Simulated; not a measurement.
## A Hubbard U under G0W0: Ga2S3 (Cc)

Aim: G0W0 for Ga2S3 (Cc) as the U on Ga d of the start is raised.

Calculated with an electronic-structure code; G0W0 on a series of starts, plane waves, PAW.

## Step 1: The structure

It takes space group Cc (No. 9, monoclinic). Conventional cell: a = 11.107 Å, b = 6.395 Å, c = 7.021 Å, α = 90.00°, β = 121.17°, γ = 90.00°. Nearest to Ga lie 4 S at 2.19 to 2.33 Å. Ga has 4 S at 2.20 to 2.32 Å nearest. Nearest to S lie 2 Ga at 2.19 to 2.20 Å. Nearest to S lie 3 Ga at 2.31 to 2.32 Å. S has 3 Ga at 2.31 to 2.33 Å nearest. Farther neighbours and most contacts between anions are not listed.

The cell and positions come from the Crystallography Open Database and are kept as given unless a step says otherwise.

## Step 2: Start LDA

G0W0 replaces the xc potential by the self-energy, built once from these orbitals. Only a window of levels is corrected, while the sums run over the empty bands that the input names. This step takes PAW set soft_1 files.

This step: G0W0 on LDA, plane waves, PAW; PAW set soft_1.

Contents of input.yaml:

```yaml
crystal:
  lattice:
    - [5.5535, -3.1975, 0.0]
    - [5.5535, 3.1975, 0.0]
    - [-3.6339226554, 0.0, 6.0074160114]
  atoms:
    - { symbol: Ga, position: [0.63979, 0.44447, 0.12512] }
    - { symbol: Ga, position: [0.44447, 0.63979, 0.62512] }
    - { symbol: Ga, position: [0.2682, 0.13232, 0.11559] }
    - { symbol: Ga, position: [0.13232, 0.2682, 0.61559] }
    - { symbol: S, position: [0.9089, 0.0811, 0.9838] }
    - { symbol: S, position: [0.0811, 0.9089, 0.4838] }
    - { symbol: S, position: [0.4303, 0.2453, 0.4999] }
    - { symbol: S, position: [0.2453, 0.4303, 0.9999] }
    - { symbol: S, position: [0.5901, 0.7581, 0.0084] }
    - { symbol: S, position: [0.7581, 0.5901, 0.5084] }
kpoints:
  mp_grid: { grid: [2, 2, 2] }
hamiltonian:
  xc: lda
  pseudopotentials: { kind: paw, paw: { folder: soft_1 }, xc_functional: pbe }
scf:
  occupations: { method: fixed }
gw:
  n_empty_bands: 890
  ecut_chi: 150.0
  qp_bands: [v3, c3]
  qp_kpoints: band_edges
  screening: { model: contour_deformation }
```

Launch:

```bash
dft run input.yaml --threads 3 --pin off --max-ram 92160MiB --backend cuda --events-out ev --progress --plain --runs-dir out --devices 1 --max-vram 13GiB
```

Numbers of over 12 decimals in the logs are rounded to 6 here.

What it wrote:

```text
GPUs: using 1 of 1 available (devices: 1).
Engine: dft, x86_64-unknown-linux-gnu
Pseudopotentials: kind: paw
Pseudopotential: Ga, paw, valence charge 13, recommended cutoff 420 eV (normal), soft_1/Ga.paw
Pseudopotential: S, paw, valence charge 6, recommended cutoff 420 eV (normal), soft_1/S.paw
Functional definition: SPW92
  exchange = slater_x
  correlation = pw_c
device memory: the entry about to start is reckoned to put 3.9 GiB on a device that reports 53.5 GiB free (of which the cap on the GPU budget leaves the run 13.0 GiB)
GPU FFT provider: cuFFT
GPU libraries: cuBLAS 13.8.2, cuFFT 12.4.0, cuSOLVER 12.3.4
Crystal: 10 atoms, lattice volume = 213.351 Å³
Basis set: ecut = 420 eV, 4167 PW (Γ)
Bands: 54, of which v1, the nominal top of the filled ones, is band 44 counted from 1 (43 counted from 0)
Symmetry: 2 space group operations
Space group: Cc (ITA 9), of the structure as read, at distance tolerance 6.0e-5 Å
k-points: 6 of 8
Non-local potential: Ga, projectors of the file, l = 0: 2, l = 1: 2, l = 2: 3, l = 3: 1
Non-local potential: S, projectors of the file, l = 0: 2, l = 1: 2, l = 2: 1
PAW form: soft (Blöchl's): semilocal exchange-correlation on the pseudo side does not see the compensation charge
PAW frozen core: Ga, regenerated for the run's functional, and the local potential with it (the file was generated under x = pbe(κ = 0.804, μ = 0.219515), c = pbe(β = 0.066725))
PAW frozen core: S, regenerated for the run's functional, and the local potential with it (the file was generated under x = pbe(κ = 0.804, μ = 0.219515), c = pbe(β = 0.066725))
PAW one-centre angular grid: Ga, 590 points (default); XC on 64 Gauss nodes
PAW one-centre angular grid: S, 110 points (default); XC on 64 Gauss nodes
Initial density: superposition of atomic densities (chi_scale 0.1, normalization cell, long waves kept (reshape's long-wave potential 0.05 eV rms))
Initial wavefunctions: pseudopotential atomic-orbital guess
GPU buffer pool allocated for 97200 grid points (all kernels)
GPU transforms: local potential and band sums: pruned to the plane-wave sphere, on 45×45×48
Functional: x = slater, c = lda
SCF iter   1: F=—  HF=-20052.931854 eV  |F-HF|=—  |Δ(HF+E_count)|=         —  Δρ=4.90e-2  dr2=3.53e0  ethr=3.10e-3  ⟨swp⟩=5.0  Hψ=1117  notcnv=0  defer=44
preconditioner: auto → Resta (q_TF=auto, 2.354 Å⁻¹)  ε∞=3.8  [insulator: Δε(μ)=1.988 eV  Ē_g=14.336 eV  n_scr=52 (ndim 8)  ℏωp=23.8 eV  f_vac=0.000  ε∞_Penn≈3.8]
SCF iter   2: F=—  HF=-20052.032120 eV  |F-HF|=—  |Δ(HF+E_count)|=   9.00e-1  Δρ=2.28e-2  dr2=8.39e-1  ethr=3.10e-3  ⟨swp⟩=3.5  Hψ=658  notcnv=0  defer=47
SCF iter   3: F=—  HF=-20051.737635 eV  |F-HF|=—  |Δ(HF+E_count)|=   2.94e-1  Δρ=6.05e-3  dr2=6.39e-2  ethr=9.54e-4  ⟨swp⟩=3.0  Hψ=560  notcnv=0  defer=48
SCF iter   4: F=—  HF=-20051.691296 eV  |F-HF|=—  |Δ(HF+E_count)|=   4.63e-2  Δρ=2.04e-3  dr2=9.37e-3  ethr=7.26e-5  ⟨swp⟩=2.7  Hψ=576  notcnv=0  defer=48
SCF iter   5: F=—  HF=-20051.692232 eV  |F-HF|=—  |Δ(HF+E_count)|=   9.36e-4  Δρ=7.33e-4  dr2=1.41e-3  ethr=1.07e-5  ⟨swp⟩=2.0  Hψ=568  notcnv=0  defer=48
SCF iter   6: F=—  HF=-20051.692259 eV  |F-HF|=—  |Δ(HF+E_count)|=   2.71e-5  Δρ=1.78e-4  dr2=9.27e-5  ethr=1.60e-6  ⟨swp⟩=2.0  Hψ=414  notcnv=0  defer=48
SCF iter   7: F=—  HF=-20051.692285 eV  |F-HF|=—  |Δ(HF+E_count)|=   2.57e-5  Δρ=6.06e-5  dr2=1.03e-5  ethr=1.05e-7  ⟨swp⟩=2.0  Hψ=444  notcnv=0  defer=47
SCF iter   8: F=—  HF=-20051.692285 eV  |F-HF|=—  |Δ(HF+E_count)|=   1.62e-7  Δρ=1.88e-5  dr2=1.09e-6  ethr=1.17e-8  ⟨swp⟩=2.0  Hψ=432  notcnv=0  defer=47
SCF iter   9: F=-20051.692285 eV  HF=-20051.692285 eV  |F-HF|=8.84e-8  |Δ(HF+E_count)|=   2.99e-7  Δρ=6.13e-6  dr2=9.69e-8  ethr=1.14e-10  ⟨swp⟩=11.3  Hψ=1808  notcnv=0
SCF 1 converged in 9 iterations: F = -20051.692285 eV  dr2 = 9.69e-8
[...]
device memory: the entry about to start is reckoned to put 4.9 GiB on a device that reports 54.3 GiB free (of which the cap on the GPU budget leaves the run 13.0 GiB)
NSCF: frozen V_eff on 6 k-points
[...]
device memory: the entry about to start is reckoned to put 7.6 GiB on a device that reports 50.2 GiB free (of which the cap on the GPU budget leaves the run 13.0 GiB)
NSCF: frozen V_eff on 6 k-points
G₀W₀ screening: q 1/6
[... further progress lines ...]
device memory: the entry about to start is reckoned to put 1.1 GiB on a device that reports 44.6 GiB free (of which the cap on the GPU budget leaves the run 13.0 GiB)
NSCF: frozen V_eff on 1 k-points
device memory: the entry about to start is reckoned to put 1.2 GiB on a device that reports 44.6 GiB free (of which the cap on the GPU budget leaves the run 13.0 GiB)
NSCF: frozen V_eff on 1 k-points
device memory: the entry about to start is reckoned to put 1.1 GiB on a device that reports 44.6 GiB free (of which the cap on the GPU budget leaves the run 13.0 GiB)
NSCF: frozen V_eff on 1 k-points
SCF converged after 9 iterations
Free energy (F): -20051.692285 eV
Harris-Foulkes:  -20051.692285 eV  (|F-HF|=8.84e-8)
Internal energy: -20051.692285 eV  (E = F + TS)
E sigma→0 (E₀):  -20051.692285 eV
Fermi energy:    5.515357 eV
--- Per-component energies (eV) ---
  E_band       = -377.625015
  E_kinetic    = 1083.200391
  E_local      = -8026.295602  (includes V_loc(G=0)·N_el)
  E_nonlocal   = -145.664829
  E_hartree    = 4574.282217
  E_xc         = -778.747314
  E_vxc        = -720.102916  (∫ρ·V_xc dr)
  E_paw        = -11132.407715  (= ΣΔE_a)
  E_vpaw       = -1717.320708  (= ΣTr[D̂ρ^β])
  E_aug_tail   = -0.000851  (compensation charges beyond the density's cutoff)
  E_ewald      = -5633.891695
  E_core_change = 7.833111  (= ΣΔE_core)
  E_smearing   = -0.000000  (= −TS)
  E_closure    = 0.000000  (closes the sum)
  Σ components = -20051.692285   (vs F -20051.692285, Δ=0.00e0)
--- Band table (eV; the first three rows and the last of 6) ---
  k-point 0: bands = [... 40 lower, 4.4679, 4.8519, 4.9935, 5.5154, 7.1772, 7.7091, 8.5125, 8.7741, ... 6 higher]
  k-point 1: bands = [... 40 lower, 4.3926, 4.3926, 4.9073, 4.9073, 8.3016, 8.3016, 9.0388, 9.0388, ... 6 higher]
  k-point 2: bands = [... 40 lower, 4.0195, 4.1434, 4.3099, 5.3795, 7.8491, 7.9572, 8.5135, 8.7714, ... 6 higher]
  k-point 5: bands = [... 40 lower, 4.0156, 4.0156, 4.9237, 4.9237, 7.9013, 7.9013, 8.7172, 8.7172, ... 6 higher]
--- G₀W₀: contour deformation, 7 samples at zero and on the imaginary axis and 1 off it, 8 q-points, 890 empty bands' worth ---
  eigenvalues of the whole cell's RPA ε∞ on this k-mesh (on a slab, of 1 + 4πα/V) = 7.0207, 7.1739, 7.9202; static W/v taken at q = 0 is 0.135983
  gw.qp_kpoints: band_edges: 6 of 6 stored k-points solved, in 1 pass; an edge of the gap read off the rows below is read off those points alone
    ik  band        ε_KS         Σx   Σc(E_QP)       V_xc       Z   E_QP_lin       E_QP  E_QP is
     0    42      4.8519   -19.2632     2.0422   -16.5581  0.7438     4.1791     4.1891  root
     0    43      4.9935   -19.0689     2.1651   -16.2225  0.7403     4.3010     4.3123  root
     0    44      5.5154   -18.6956     2.2085   -15.7940  0.7367     4.8101     4.8222  root
     0    45      7.1772   -10.1506    -4.2771   -15.0555  0.7722     7.8127     7.8049  root
     0    46      7.7091    -9.5168    -4.2612   -14.4301  0.7720     8.3698     8.3611  root
     0    47      8.5125    -9.4530    -4.4474   -14.5485  0.7676     9.1700     9.1606  root
     1    42      4.3926   -19.0822     2.2149   -16.1824  0.7422     3.6965     3.7077  root
     1    43      4.9073   -18.5948     2.3267   -15.5599  0.7344     4.1855     4.1991  root
     1    44      4.9073   -18.5948     2.3267   -15.5599  0.7344     4.1855     4.1991  root
     1    45      8.3016    -9.7732    -4.4782   -14.9372  0.7666     8.9976     8.9873  root
     1    46      8.3016    -9.7732    -4.4782   -14.9372  0.7666     8.9976     8.9873  root
     1    47      9.0388    -6.4372    -4.2402   -11.1315  0.7823     9.4971     9.4928  root
     2    42      4.1434   -18.4123     2.2946   -15.4209  0.7370     3.4339     3.4465  root
     2    43      4.3099   -18.1142     2.4773   -14.9248  0.7282     3.5818     3.5978  root
[...]
5    43      4.9237   -18.3537     2.3688   -15.2693  0.7327     4.1939     4.2081  root
     5    44      4.9237   -18.3537     2.3688   -15.2693  0.7327     4.1939     4.2081  root
     5    45      7.9013    -9.2921    -4.2263   -14.1229  0.7736     8.5133     8.5058  root
     5    46      7.9013    -9.2921    -4.2263   -14.1229  0.7736     8.5133     8.5058  root
     5    47      8.7172    -9.6238    -4.5026   -14.7986  0.7644     9.3998     9.3893  root
```

Elapsed: 19 s, on 1 × NVIDIA H100 80GB HBM3 (shared by 6 runs) with 3 threads of AMD EPYC 7R13 (Zen 3), shared host; peak memory 2.4 GiB.

Numbers from this step:

```
bands summed                                 : 934
RPA ε∞ on this mesh (eigenvalues)            : 7.021, 7.174, 7.920
plane waves in the screening matrix          : 895
q-points in the mesh                         : 8
G0W0 gap on the mesh                         : 2.983 eV
k of the valence top                         : 0, 0, 0
k of the conduction bottom                   : 0, 0, 0
starting gap on the mesh                     : 1.662 eV
Z at the valence top                         : 0.7367
Z at the conduction bottom                   : 0.7722
least direct G0W0 gap on the computed points : 2.983 eV
```

The gap on the mesh goes from 1.66 eV to 2.98 eV, a correction of +1.32 eV. Between the two edge states, bare exchange in place of the xc potential would open the gap by 7.81 eV, and correlation takes back 6.49 eV.

## Step 3: Start LDA+U(Ga-d,2)

A Hubbard term shifts the chosen shell in the start, and with it the screening and the orbitals.

This step: G0W0 on LDA+U, plane waves, PAW; PAW set soft_1.

input.yaml, as its differences from that of step 2:

```diff
@@ -20,2 +20,5 @@
   xc: lda
+  hubbard:
+    projectors: ortho-atomic
+    sites: [{ species: Ga, l: d, u_eff: 2.0 }]
   pseudopotentials: { kind: paw, paw: { folder: soft_1 }, xc_functional: pbe }
```

What it wrote:

```text
GPUs: using 1 of 1 available (devices: 1).
[...]
GPU FFT provider: cuFFT
GPU libraries: cuBLAS 13.8.2, cuFFT 12.4.0, cuSOLVER 12.3.4
Crystal: 10 atoms, lattice volume = 213.351 Å³
Basis set: ecut = 420 eV, 4167 PW (Γ)
Bands: 54, of which v1, the nominal top of the filled ones, is band 44 counted from 1 (43 counted from 0)
Symmetry: 2 space group operations
[...]
k-points: 6 of 8
[...]
GPU buffer pool allocated for 97200 grid points (all kernels)
[...]
SCF iter   1: F=—  HF=-20052.867060 eV  |F-HF|=—  |Δ(HF+E_count)|=         —  Δρ=4.91e-2  dr2=3.45e0  ethr=3.10e-3  ⟨swp⟩=5.0  Hψ=1117  notcnv=0  defer=44
[...]
SCF iter  10: F=-20051.659861 eV  HF=-20051.659861 eV  |F-HF|=4.94e-8  |Δ(HF+E_count)|=   2.14e-8  Δρ=3.40e-6  dr2=1.85e-8  ethr=1.14e-10  ⟨swp⟩=12.3  Hψ=1668  notcnv=0
SCF 1 converged in 10 iterations: F = -20051.659861 eV  dr2 = 1.85e-8
[...]
Occupation matrices written to <dir>
[...]
0    42      4.8464   -19.2043     2.0327   -16.5128  0.7439     4.1779     4.1877  root
     0    43      4.9888   -19.0142     2.1576   -16.1783  0.7404     4.2994     4.3106  root
     0    44      5.5127   -18.6607     2.2032   -15.7658  0.7368     4.8089     4.8210  root
     0    45      7.1786   -10.1460    -4.2757   -15.0520  0.7724     7.8167     7.8089  root
     0    46      7.7100    -9.5055    -4.2604   -14.4210  0.7722     8.3738     8.3651  root
     0    47      8.5132    -9.4362    -4.4475   -14.5349  0.7678     9.1739     9.1644  root
     1    42      4.3879   -19.0310     2.2062   -16.1433  0.7423     3.6953     3.7064  root
     1    43      4.9040   -18.5544     2.3205   -15.5276  0.7345     4.1843     4.1977  root
[...]
5    44      4.9213   -18.3238     2.3637   -15.2457  0.7328     4.1928     4.2069  root
     5    45      7.9019    -9.2751    -4.2265   -14.1093  0.7739     8.5170     8.5095  root
     5    46      7.9019    -9.2751    -4.2265   -14.1093  0.7739     8.5170     8.5095  root
     5    47      8.7182    -9.6125    -4.5017   -14.7892  0.7646     9.4037     9.3932  root
[key lines of the parts left out:]
SCF converged after 10 iterations
Free energy (F): -20051.659861 eV
Fermi energy:    5.512694 eV
```

It took 37 s on 1 × NVIDIA H100 80GB HBM3 (shared by 6 runs) with 3 threads; peak memory 2.3 GiB.

This step gave:

```
bands summed                                 : 934
RPA ε∞ on this mesh (eigenvalues)            : 7.004, 7.157, 7.893
plane waves in the screening matrix          : 895
q-points in the mesh                         : 8
G0W0 gap on the mesh                         : 2.988 eV
k of the valence top                         : 0, 0, 0
k of the conduction bottom                   : 0, 0, 0
starting gap on the mesh                     : 1.666 eV
Z at the valence top                         : 0.7368
Z at the conduction bottom                   : 0.7724
least direct G0W0 gap on the computed points : 2.988 eV
```

Against the run with 2×2×2 mesh, 890 empty bands, screening to 150 eV, PAW set soft_1 files on LDA, the gap moves by +0.005 eV.

## Step 4: Start LDA+U(Ga-d,3)

input.yaml, as its differences from that of step 3:

```diff
@@ -22,3 +22,3 @@
     projectors: ortho-atomic
-    sites: [{ species: Ga, l: d, u_eff: 2.0 }]
+    sites: [{ species: Ga, l: d, u_eff: 3.0 }]
   pseudopotentials: { kind: paw, paw: { folder: soft_1 }, xc_functional: pbe }
```

What it wrote:

```text
GPUs: using 1 of 1 available (devices: 1).
[...]
GPU FFT provider: cuFFT
GPU libraries: cuBLAS 13.8.2, cuFFT 12.4.0, cuSOLVER 12.3.4
Crystal: 10 atoms, lattice volume = 213.351 Å³
Basis set: ecut = 420 eV, 4167 PW (Γ)
Bands: 54, of which v1, the nominal top of the filled ones, is band 44 counted from 1 (43 counted from 0)
Symmetry: 2 space group operations
[...]
k-points: 6 of 8
[...]
1    43      4.9025   -18.5364     2.3179   -15.5130  0.7346     4.1836     4.1970  root
[...]
5    44      4.9202   -18.3105     2.3614   -15.2350  0.7329     4.1921     4.2062  root
     5    45      7.9022    -9.2673    -4.2265   -14.1030  0.7740     8.5188     8.5112  root
     5    46      7.9022    -9.2673    -4.2265   -14.1030  0.7740     8.5188     8.5112  root
     5    47      8.7187    -9.6073    -4.5013   -14.7849  0.7647     9.4055     9.3950  root
[key lines of the parts left out:]
SCF converged after 10 iterations
Free energy (F): -20051.644583 eV
Fermi energy:    5.511475 eV
```

Run time: 36 s. Hardware: 1 × NVIDIA H100 80GB HBM3 (shared by 6 runs) with 3 threads; peak memory 2.4 GiB.

This step gave:

```yaml
bands_summed: 934
rpa_eps_infinity_on_this_mesh_eigenvalues: 6.996, 7.149, 7.881
plane_waves_in_the_screening_matrix: 895
g0w0_gap_on_the_mesh: 2.990 eV
k_of_the_valence_top: 0, 0, 0
k_of_the_conduction_bottom: 0, 0, 0
starting_gap_on_the_mesh: 1.668 eV
least_direct_g0w0_gap_on_the_computed_points: 2.990 eV
```

Against the run with 2×2×2 mesh, 890 empty bands, screening to 150 eV, PAW set soft_1 files on LDA+U(Ga-d,2), the gap moves by +0.003 eV.

## Step 5: Start LDA+U(Ga-d,5)

input.yaml, as its differences from that of step 4:

```diff
@@ -22,3 +22,3 @@
     projectors: ortho-atomic
-    sites: [{ species: Ga, l: d, u_eff: 3.0 }]
+    sites: [{ species: Ga, l: d, u_eff: 5.0 }]
   pseudopotentials: { kind: paw, paw: { folder: soft_1 }, xc_functional: pbe }
```

What it wrote:

```text
GPUs: using 1 of 1 available (devices: 1).
[...]
GPU FFT provider: cuFFT
GPU libraries: cuBLAS 13.8.2, cuFFT 12.4.0, cuSOLVER 12.3.4
Crystal: 10 atoms, lattice volume = 213.351 Å³
Basis set: ecut = 420 eV, 4167 PW (Γ)
Bands: 54, of which v1, the nominal top of the filled ones, is band 44 counted from 1 (43 counted from 0)
Symmetry: 2 space group operations
[...]
k-points: 6 of 8
[...]
1    43      4.8998   -18.5043     2.3132   -15.4867  0.7347     4.1820     4.1953  root
[...]
5    44      4.9183   -18.2868     2.3575   -15.2158  0.7330     4.1908     4.2048  root
     5    45      7.9027    -9.2530    -4.2265   -14.0912  0.7742     8.5221     8.5145  root
     5    46      7.9027    -9.2530    -4.2265   -14.0912  0.7742     8.5221     8.5145  root
     5    47      8.7195    -9.5977    -4.5003   -14.7768  0.7649     9.4090     9.3984  root
[key lines of the parts left out:]
SCF converged after 10 iterations
Free energy (F): -20051.615714 eV
Fermi energy:    5.509255 eV
```

The job ended after 30 s (1 × NVIDIA H100 80GB HBM3 (shared by 6 runs) with 3 threads; peak memory 2.4 GiB).

Numbers from this step:

```yaml
bands_summed: 934
rpa_eps_infinity_on_this_mesh_eigenvalues: 6.982, 7.134, 7.859
plane_waves_in_the_screening_matrix: 895
g0w0_gap_on_the_mesh: 2.995 eV
k_of_the_valence_top: 0, 0, 0
k_of_the_conduction_bottom: 0, 0, 0
starting_gap_on_the_mesh: 1.671 eV
least_direct_g0w0_gap_on_the_computed_points: 2.995 eV
```

Against the run with 2×2×2 mesh, 890 empty bands, screening to 150 eV, PAW set soft_1 files on LDA+U(Ga-d,3), the gap moves by +0.005 eV.

## Step 6: The series

All with 2×2×2 mesh, 890 empty bands, screening to 150 eV, PAW set soft_1 files. Times are wall times on 1 × NVIDIA H100 80GB HBM3 (shared by 6 runs) with 3 threads of AMD EPYC 7R13 (Zen 3), shared host, good to a factor of about two.

| U on Ga d (eV) | starting gap (eV) | G0W0 gap (eV) | shift (eV) | mean RPA ε∞ | time |
| --- | --- | --- | --- | --- | --- |
| 0 | 1.66 | 2.98 | +1.32 | 7.37 | 19 s |
| 2 | 1.67 | 2.99 | +1.32 | 7.35 | 37 s |
| 3 | 1.67 | 2.99 | +1.32 | 7.34 | 36 s |
| 5 | 1.67 | 3.00 | +1.32 | 7.32 | 30 s |

## Step 7: Results

```
LDA           : start 1.66 eV, G0W0 2.98 eV
LDA+U(Ga-d,2) : start 1.67 eV, G0W0 2.99 eV
LDA+U(Ga-d,3) : start 1.67 eV, G0W0 2.99 eV
LDA+U(Ga-d,5) : start 1.67 eV, G0W0 3.00 eV
known limits  : not at the basis limit; no spin-orbit coupling; coarse k mesh
```

In words: From 0 to 5 eV the starting gap changes by +0.01 eV and the G0W0 gap by +0.01 eV, while the mean ε∞ goes from 7.37 to 7.32. The correction stays positive over the whole series, so no start here reproduces itself. Bands and cutoff are finite, so the gap is not at the basis limit. The miss can reach some tenths of an eV and take either sign; the mesh is an error of its own. The 2×2×2 mesh is coarse for this cell (its supercell is 13 Å along the shortest edge). The RPA ε∞ on it, from the LDA start, is 7.02, 7.17 and 7.92; such meshes misread the long-range screening, most where the gap is narrow. The many-body steps are scalar-relativistic: spin-orbit coupling is not in them.

[Paths, hosts, dates, memory and timing lines, banners, echoed tables and standing remarks are left out of the program output.]

[Logs are printed without paths, hosts, clocks, repeated set-up lines and the standing remarks that a program may print on its own settings, such as how far it seeks lower states.]

[Runs of the session that timed out or met a known fault of the program may be left out.]

[Cells called generated may have been cut or substituted from an entry of the Crystallography Open Database or the Materials Project.]

[Hosts, paths, dates, database ids (printed as entryN), source tags and the programs' standing remarks are cut or masked in the printed files.]
